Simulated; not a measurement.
# TiO2 (Pbcn): Ti_i (4-fold void), q = +3, part 2 of 2

How does the lattice of TiO2 (Pbcn) respond to Ti_i (4-fold void) at charge +3, and which states lie at the filling edge? The model is a cell of 96 host atoms with 1 Ti put in.

Plane-wave PAW DFT, r2SCAN; relaxation and single points of a defect supercell at fixed charge in a uniform background.

So far: Starting point; Relaxing the atoms, r2SCAN.

### 3. Single point on the relaxed structure

Level of this step: plane-wave PAW DFT, r2SCAN; single point of a charged defect supercell on the structure relaxed with r2SCAN; PAW set soft_1.

The relaxed structure is kept and the sampling changed to a 2×2×2 shifted mesh. This run also reports how far each state near the gap is spread, and the spin density at the nuclei.

The sampling is now a 2×2×2 shifted mesh.

The input, qp3_M1.point/input.yaml:

```yaml
crystal:
  checkpoint: "../qp3_M1.relax.run"
  host: checkpoint
total_charge: 3
basis:
  ecutwfc: 500
  xc_grid: 2
hamiltonian:
  xc: r2scan
  pseudopotentials: { kind: paw, paw: { folder: soft_1 } }
kpoints:
  mp_grid: { grid: [2, 2, 2], shift: [0.5, 0.5, 0.5] }
magnetization:
  spin_polarized: true
  initial_magnetization: 1
  spin_locking: { lock_magnetization: hard }
scf:
  occupations: { method: fermi_dirac, width: 0.01 }
  max_iter: 60
output:
  forces: true
  eigenvalues: true
  charged_corrections:
    epsilon: [8.12, 6.56, 7.66]
    static_epsilon: [96.87, 32.6, 88.33]
    defect_position: [0.312369, 0.062218, 0.378465]
  eigenstates: { localisation: true }
  populations: true
  efg: {}
  band_densities: [{ bands: [v1, v1] }, { bands: [c1, c1] }]
  write_density: true
  write_potential: true
  volumetric_format: npy
checkpoint:
  read: "../qp3_M1.relax.run"
  write: "../qp3_M1.point.run"
  compress: false
  write_wavefunctions: false
  write_every: 100000
```

Launch:

```bash
$ dft run input.yaml --threads 5 --pin off --max-ram 37683MiB --backend cuda --events-out ev --progress --plain --runs-dir out
```

Numbers of over 12 decimals in the logs are rounded to 6 here.

Log:

```text
[...]
crystal.checkpoint: the structure is that of <dir>, a `relax` run, at its step 8: its result, under r2scan at a charge of 3 e; 97 atoms read, 0 with a starting moment; crystal.structure_sha256 for this input is
[...]
concurrent solve slots: 4 of 5 are kept, ahead of what memory takes: no pass of the eigensolver takes more rounds on 4
[...]
GPU FFT provider: cuFFT
GPU libraries: cuBLAS 13.8.2, cuFFT 12.4.0, cuSOLVER 12.3.4
Crystal: 97 atoms, lattice volume = 981.528 Å³
Basis set: ecut = 500 eV, 24899 PW (Γ), exchange–correlation on 144×162×144 points (8 copies of the dense FFT grid, shifted against one another)
Bands: 486, of which v1, the nominal top of the filled ones, is band 389 counted from 1 (388 counted from 0)
Symmetry: 1 space group operations
[...]
k-points: 4 of 8 (time reversal used)
[...]
Stability of the state it starts from, as read at its close in the collinear treatment: not read, because the mixer in use, unlike msr1, does not test its closes by its own steps (another_mixer); its run was given moments
Starting moments: Σ|m| = 1 μB on 97 of 97 sites; this step starts from the density that it was given
[...]
GPU buffer pool allocated for 419904 grid points (all kernels)
[...]
SCF iter   8: F=-119222.606553 eV  HF=-119222.606553 eV  |F-HF|=1.09e-8  |Δ(HF+E_count)|=   1.76e-8  Δρ=1.38e-6 (↑1.37e-6 ↓1.38e-6)  dr2=4.37e-8  dr2_τ=6.53e-10  dr2_m=2.81e-10  M=1.000 μB ∫|m|=1.128 μB  ethr=1.29e-11  ⟨swp⟩=7.5  Hψ=18621  notcnv=0
SCF 1 converged in 8 iterations: F = -119222.606553 eV  dr2 = 4.37e-8
[...]
this state was not tested for a lower state beside it, because the mixer in use, unlike msr1, does not test its closes by its own steps (another_mixer; see scf.mixing.algorithm and scf.lower_state_search)
SCF converged after 8 iterations
Magnetization: 1.0000 μB (389.0000 up, 388.0000 down)
Absolute magnetization: 1.1316 μB (∫|ρ↑−ρ↓|, with the PAW one-centre terms)
[...]
Per-site moments (μB) at R_I (Å): [(0.0068813, 0.759849), (0.00241794, 0.768975), (0.023659, 0.768685), [... 94 left out ...]
Free energy (F): -119222.606553 eV
[...]
Internal energy: -119222.606553 eV  (E = F + TS)
E sigma→0 (E₀):  -119222.606553 eV
Fermi energy:    11.505023 (↑ 11.563670, ↓ 10.220046) eV
[...]
--- Forces (eV/Å), atoms counted from 1 ---
  atom   1  Ti    -0.00775931    -0.00867255    -0.00888476
  atom   2  Ti     0.00502614    -0.00651469     0.00817232
  [... 6 atoms left out ...]
  atom   9  O      0.00641400    -0.00179360    -0.00910751
  atom  10  O      0.00337550     0.00062608    -0.00252200
  [... 1 atom left out ...]
  atom  12  O      0.00085815     0.00111528     0.00260983
  [... 2 atoms left out ...]
  atom  15  Ti     0.00682602     0.00616453    -0.00155516
  [... 7 atoms left out ...]
  atom  23  O     -0.00514848    -0.00007717     0.00958702
  [... 1 atom left out ...]
  atom  25  Ti    -0.00308694     0.01371509    -0.00041391
  [... 4 atoms left out ...]
  atom  30  O     -0.01450778    -0.00082656     0.01296430
  atom  31  O      0.00981014    -0.01037390    -0.00830344
  [... 20 atoms left out ...]
  atom  52  Ti    -0.02395174     0.02388681     0.00523323
  [... 44 atoms left out ...]
  atom  97  Ti     0.01213747    -0.01509482    -0.00488255
  max |Σ_I F_I| component: 3.64e-3 eV/Å
--- PAW observables at the nuclei: V_zz in 10²¹ V/m², potentials from the cell's mean, atoms counted from 1 ---
  [... 16 lines on atoms farther from the defect left out ...]
  atom   9  O  V_zz =    +2.662649   η = 0.7050   by run symmetry: allowed
            electrostatic potential = -625.090997 V   contact ρ = 2155.810566 e/Å³   contact ρ_s (e/Å³): all electrons +0.000009, valence +0.004209
  atom  10  O  V_zz =    -3.493807   η = 0.2995   by run symmetry: allowed
[...]
atom  12  O  V_zz =    +2.663695   η = 0.7123   by run symmetry: allowed
[...]
atom  15  Ti V_zz =    +1.925079   η = 0.6060   by run symmetry: allowed
[...]
atom  23  O  V_zz =    -3.500164   η = 0.3057   by run symmetry: allowed
[...]
atom  25  Ti V_zz =    -2.098800   η = 0.3545   by run symmetry: allowed
[...]
atom  30  O  V_zz =    -3.922468   η = 0.5500   by run symmetry: allowed
[...]
atom  31  O  V_zz =    -3.928596   η = 0.5464   by run symmetry: allowed
[...]
atom  52  Ti V_zz =    -3.164610   η = 0.7458   by run symmetry: allowed
[...]
atom  97  Ti V_zz =    -3.923433   η = 0.4689   by run symmetry: allowed
[...]
F Makov-Payne    = n/a  (the rows are of the electrons' constant alone; dft place-levels tells what screens the charge)
[...]
--- Band table (eV; the first three rows and the last of 8) ---
[...]
[... further k-points left out ...]
--- Löwdin populations: 97 sites ---
  site symbol       q [e]    m [muB]
     0     Ti     10.4878     0.0112
     1     Ti     10.4768     0.0039
  [... 6 atoms left out ...]
     8      O      6.7443     0.0026
     9      O      6.7480     0.0064
  [... 1 atom left out ...]
    11      O      6.7439     0.0025
  [... 2 atoms left out ...]
    14     Ti     10.5077     0.0395
  [... 7 atoms left out ...]
    22      O      6.7482     0.0064
  [... 1 atom left out ...]
    24     Ti     10.5556     0.1143
  [... 4 atoms left out ...]
    29      O      6.7402     0.0002
    30      O      6.7405     0.0002
  [... 20 atoms left out ...]
    51     Ti     10.5519     0.1117
  [... 44 atoms left out ...]
    96     Ti     10.7456     0.3637
  spilling = 0.003160 (of n_electrons = 777.000000)
--- Band densities, each state counted as filled ---
  window                                       electrons  max residual (eV)  cut levels
  bands: [v1, v1]                    1.000000 + 1.000000             8.9e-5           0
  bands: [c1, c1]                    1.000000 + 1.000000             7.2e-5           0
```

Run time: 30 s. Hardware: 1 × NVIDIA H100 80GB HBM3 with 5 threads of AMD EPYC 7R13 (Zen 3), shared host; peak memory 3.6 GiB; 2.1 min of CPU time.

Under r2SCAN at a 2×2×2 shifted mesh the largest force component on this structure is 0.04 eV/Å.

States next to the filling edge at the first k-point, on the run's own zero (eigenstates.tsv). The participation number counts the atoms that a state is spread over, of 97; bands count from 0.

| spin | band | energy (eV) | occupation | participation | largest share on | share |
| --- | --- | --- | --- | --- | --- | --- |
| down | 382 | 8.564 | 1.00 | 42.7 | O53 | 0.06 |
| down | 383 | 8.578 | 1.00 | 42.7 | O45 | 0.06 |
| down | 384 | 8.590 | 1.00 | 47.9 | O6 | 0.04 |
| down | 385 | 8.630 | 1.00 | 40.5 | O84 | 0.05 |
| down | 386 | 8.657 | 1.00 | 32.9 | O6 | 0.06 |
| down | 387 | 8.713 | 1.00 | 49.6 | O83 | 0.04 |
| down | 388 | 11.722 | 0.00 | 19.6 | Ti97 | 0.14 |
| down | 389 | 11.964 | 0.00 | 22.5 | Ti25 | 0.11 |
| down | 390 | 11.982 | 0.00 | 33.3 | Ti25 | 0.08 |
| down | 391 | 12.039 | 0.00 | 33.8 | Ti85 | 0.07 |
| down | 392 | 12.058 | 0.00 | 34.6 | Ti86 | 0.06 |
| up | 383 | 8.576 | 1.00 | 42.5 | O45 | 0.06 |
| up | 384 | 8.589 | 1.00 | 47.4 | O44 | 0.04 |
| up | 385 | 8.630 | 1.00 | 40.5 | O84 | 0.05 |
| up | 386 | 8.656 | 1.00 | 32.8 | O6 | 0.06 |
| up | 387 | 8.712 | 1.00 | 49.5 | O83 | 0.04 |
| up | 388 | 11.272 | 1.00 | 10.2 | Ti97 | 0.27 |
| up | 389 | 11.840 | 0.00 | 15.7 | Ti25 | 0.16 |
| up | 390 | 11.959 | 0.00 | 30.4 | Ti25 | 0.10 |
| up | 391 | 12.016 | 0.00 | 33.9 | Ti85 | 0.08 |
| up | 392 | 12.033 | 0.00 | 34.4 | Ti73 | 0.08 |
| up | 393 | 12.052 | 0.00 | 35.0 | Ti62 | 0.06 |

Under r2SCAN at the first k-point of a 2×2×2 shifted mesh, the highest filled state is spin up, spread over 10 of 97 atoms, and the lowest empty one, 0.45 eV above it, is spin down, spread over 20 of 97 atoms.

Valence electrons by atom (Löwdin), nearest atoms first, with the excess over far atoms of the same element, which can also hold differences between inequivalent host sites (the log counts sites from 0):

| atom | distance from the centre (Å) | electrons | excess |
| --- | --- | --- | --- |
| Ti97 | 0.57 | 10.746 | 0.267 |
| O23 | 1.65 | 6.748 | 0.062 |
| O9 | 1.66 | 6.744 | 0.058 |
| O31 | 1.73 | 6.740 | 0.055 |
| Ti52 | 2.04 | 10.552 | 0.073 |
| O12 | 2.23 | 6.744 | 0.058 |
| O30 | 2.36 | 6.740 | 0.054 |
| O10 | 2.37 | 6.748 | 0.062 |

The largest moments in the atoms' spheres: Ti97 0.24, Ti25 0.07, Ti4 0.07, Ti52 0.07, Ti15 0.02, Ti3 0.02 μB.

Isotropic hyperfine couplings from the contact spin densities (Fermi contact term with core polarisation, no dipolar part), the largest:

| atom | isotope | distance from the centre (Å) | contact spin density (e/Å³) | A (MHz) |
| --- | --- | --- | --- | --- |
| Ti97 | 47Ti | 0.57 | -0.316 | 11.8 |
| Ti25 | 47Ti | 2.90 | -0.141 | 5.3 |
| Ti4 | 47Ti | 3.16 | -0.116 | 4.3 |
| Ti52 | 47Ti | 2.04 | -0.116 | 4.3 |
| O79 | 17O | 4.20 | 0.0452 | -4.1 |
| O78 | 17O | 3.17 | 0.0448 | -4.0 |
| O31 | 17O | 1.73 | -0.0207 | 1.9 |
| O30 | 17O | 2.36 | -0.0205 | 1.8 |
| Ti38 | 47Ti | 4.08 | -0.0456 | 1.7 |
| Ti74 | 47Ti | 3.46 | -0.0456 | 1.7 |

Spin density in the ac plane at fractional y = 0.062, through the centre, with atoms of Ti and O within 0.45 Å of it.

Ten even steps from '_' (0.00 e/Å³) to '@' (0.28 e/Å³), each cell a mean:
```
__________________________________________________
__________________________________________________
__________________________________________________
__________________________________________________
__________________________________________________
__________________________________________________
__________________________________________________
__________________________________________________
__________________________________________________
__________________________________________________
__________________________________________________
__________________________________________________
__________________________________________________
______..::..::....________..____________________..
::::..--##@@%%@@##--..::::::....____________....::
........====++**++::............________________..
____________..____________________________________
__________________________________________________
__________________________________________________
__________________________________________________
__________________________________________________
__________________________________________________
__________________________________________________
__________________________________________________
```
Columns run along a (9.1 Å), rows up along c (9.8 Å). Atoms in or near the plane, at fractional coordinates: Ti at (0.97, 0.38), O at (0.12, 0.21), O at (0.39, 0.04), Ti at (0.00, 0.87), O at (0.12, 0.71), O at (0.38, 0.53), Ti at (0.54, 0.37), O at (0.62, 0.20), O at (0.89, 0.04), Ti at (0.50, 0.88), O at (0.61, 0.71), O at (0.88, 0.54), Ti at (0.25, 0.37).

Electrostatic potential energy in the ac plane at fractional y = 0.062, through the centre, with atoms of Ti and O within 0.45 Å of it. With pseudopotentials it is smooth inside the atoms' cores, unlike the true potential.

Ten even steps from '_' (-33 eV) to '@' (15 eV), each cell a mean:
```
**##%%@@@@@@@@@@@@##**##++**##@@@@@@@@@@@@%%******
..--**%%@@@@@@@@@@%%**::__..==##@@@@@@@@@@@@%%++..
____==%%@@@@@@@@@@%%++______::**@@@@@@@@@@@@##::__
__..++%%@@@@@@@@@@%%++..____--##@@@@@@@@@@@@##--__
::==##%%@@@@@@@@@@@@%%++--==**%%@@@@@@@@@@@@%%**--
####==--##@@@@@@@@@@@@%%%%##++--++@@@@@@@@@@@@%%%%
@@++____--%%@@@@@@@@@@@@@@##..__..**@@@@@@@@@@@@@@
@@**::..==%%%%%%@@@@@@@@@@%%--..::##%%%%@@@@@@@@@@
@@@@####%%%%%%%%@@@@@@@@@@@@%%**##%%%%%%%%%%%%@@@@
@@@@@@@@@@%%%%%%##==++%%@@@@@@@@@@%%%%%%##==--**@@
@@@@@@@@@@@@@@%%--__..++@@@@@@@@@@@@@@@@++..__::%%
@@@@@@@@@@%%%%%%--__..**@@@@@@@@@@@@@@@@##::..--%%
**%%@@@@%%**++****++**%%##****%%@@@@@@@@@@##**++++
::++%%%%++::__..++##%%**::..::++%%@@@@@@@@%%++::..
__--####--______--####==______--##@@@@@@@@##--____
..==####==______--####==..____--##@@@@@@@@##==____
==##%%##**==::--**%%%%##==::--**%%@@@@@@@@%%##==--
%%##--::==####%%%%@@@@%%%%##++--==%%@@@@@@@@@@%%%%
@@++..__::##%%@@@@@@@@@@@@%%--__..++@@@@@@@@@@@@@@
@@##::..==%%%%@@@@@@@@@@@@@@==....**%%%%@@@@@@@@@@
@@@@%%##%%%%%%%%@@@@@@@@@@@@%%**##%%%%%%%%@@@@@@@@
@@@@@@@@@@%%%%%%##====%%@@@@@@@@@@%%%%%%%%++--++@@
@@@@@@@@@@@@@@%%--____==@@@@@@@@@@@@%%%%##..__..##
@@@@@@@@@@@@@@@@==....++%%@@@@@@@@@@@@@@%%::__::##
```
Columns run along a (9.1 Å; values clipped at the 3rd and 97th percentile), rows up along c (9.8 Å). Atoms in or near the plane, at fractional coordinates: Ti at (0.97, 0.38), O at (0.12, 0.21), O at (0.39, 0.04), Ti at (0.00, 0.87), O at (0.12, 0.71), O at (0.38, 0.53), Ti at (0.54, 0.37), O at (0.62, 0.20), O at (0.89, 0.04), Ti at (0.50, 0.88), O at (0.61, 0.71), O at (0.88, 0.54), Ti at (0.25, 0.37).

Valence density in the ac plane at fractional y = 0.062, through the centre, with atoms of Ti and O within 0.45 Å of it. It is the smooth field of the valence electrons, not physical close to the nuclei.

Ten even steps from '0' (0 e/Å³) to '9' (10 e/Å³), each cell a mean:
```
0000000001100000000000100
3100000000013200000000002
8400000000038620000000016
6300000000026510000000015
1000000000001100000000001
0122100000000012100000000
0156200000000036410000000
0144200000000024310000000
0001000000000001000000000
0000000012100000000002210
0000000026410000000015630
0000000025410000000013420
0000000011100000000000110
2000024200001320000000024
5100169610004851000000158
3000147510003641000000146
0000011100000110000000001
0023100000000012100000000
0156300000000026510000000
0034200000000025410000000
0000000000000001100000000
0000000012200000000001210
0000000026520000000014641
0000000014410000000003530
```
Columns run along a (9.1 Å), rows up along c (9.8 Å). Atoms in or near the plane, at fractional coordinates: Ti at (0.97, 0.38), O at (0.12, 0.21), O at (0.39, 0.04), Ti at (0.00, 0.87), O at (0.12, 0.71), O at (0.38, 0.53), Ti at (0.54, 0.37), O at (0.62, 0.20), O at (0.89, 0.04), Ti at (0.50, 0.88), O at (0.61, 0.71), O at (0.88, 0.54), Ti at (0.25, 0.37).

From the caveats of place-levels on the r2SCAN run of this state at a 2×2×2 shifted mesh, each cut to its opening words:

- charge +3 (1 μB): it parts from the run at its places by a charge that spreads by about 3.8 Å along one vector (1.9 Å or more is wide), by its potential at epsilon [8.12, 6.56, [...]
- charge +3 (1 μB): its displacements don't fall off away from the defect: farther atoms stand 0.019 Å off the host's places
- charge +3 (1 μB): flagged: stability check not made

### 4. Results

```
charge                                                                 : +3
total moment                                                           : 1.00 μB, locked in the input
energy gained in the first finished relaxation of this state as set up : 13.60 eV, from the start as set up
largest displacement from the places given at the start                : 0.57 Å
neighbours of Ti97                                                     : O 1.93, O 1.94, O 1.95, O 1.95, O 1.96, O 1.96 Å
correction by place-levels, image charge and alignment (r2SCAN)        : 0.89 eV
highest filled state at the first k-point                              : spin up, spread over 10 of 97 atoms
lowest empty state at the first k-point                                : 0.45 eV above it, spin down, spread over 20 of 97 atoms
largest moment in an atom's sphere                                     : 0.24 μB on Ti97
largest contact hyperfine coupling                                     : 11.8 MHz (47Ti, Ti97)
```

At charge +3 the cell relaxes by 13.60 eV from its start (a figure that depends in part on that start) in its first finished relaxation; after the last one (r2SCAN) atoms stand up to 0.57 Å from the places given at the start; at the first k-point the highest filled state is spread over 10 of 97 atoms and the lowest empty one lies 0.45 eV above it. place-levels (r2SCAN) holds charge +3 at 1 μB, and puts (+4/+3) at 2.62 eV and (+3/+2) at 2.70 eV above the valence top, with a gap of 3.05 eV. The energy fell by 13.604 eV from the randomly displaced start; against the sites as typed, Ti97 ends farthest off, by 0.57 Å, once the mean shift is taken out. Against a neutral run at the same places, place-levels reads the difference in charge as wide (3.75 Å where it is widest against the cell, wide from 1.91 Å); the carrier so read can be that of either run. What this leaves open: r2SCAN makes the gap too small and tends to spread out bound carriers.

[Logs are printed without paths, hosts, clocks, repeated set-up lines and the standing remarks that a program may print on its own settings, such as how far it seeks lower states.]

[Hosts, paths, dates, database ids (printed as entryN), source tags and the programs' standing remarks are cut or masked in the printed files.]

[A defect's name tells the site on which it was built; relaxed atoms can leave that site.]

[For some hosts the program warned that the k-mesh of the response run may be too coarse for force constants and the static dielectric constant; such warnings are not shown here.]
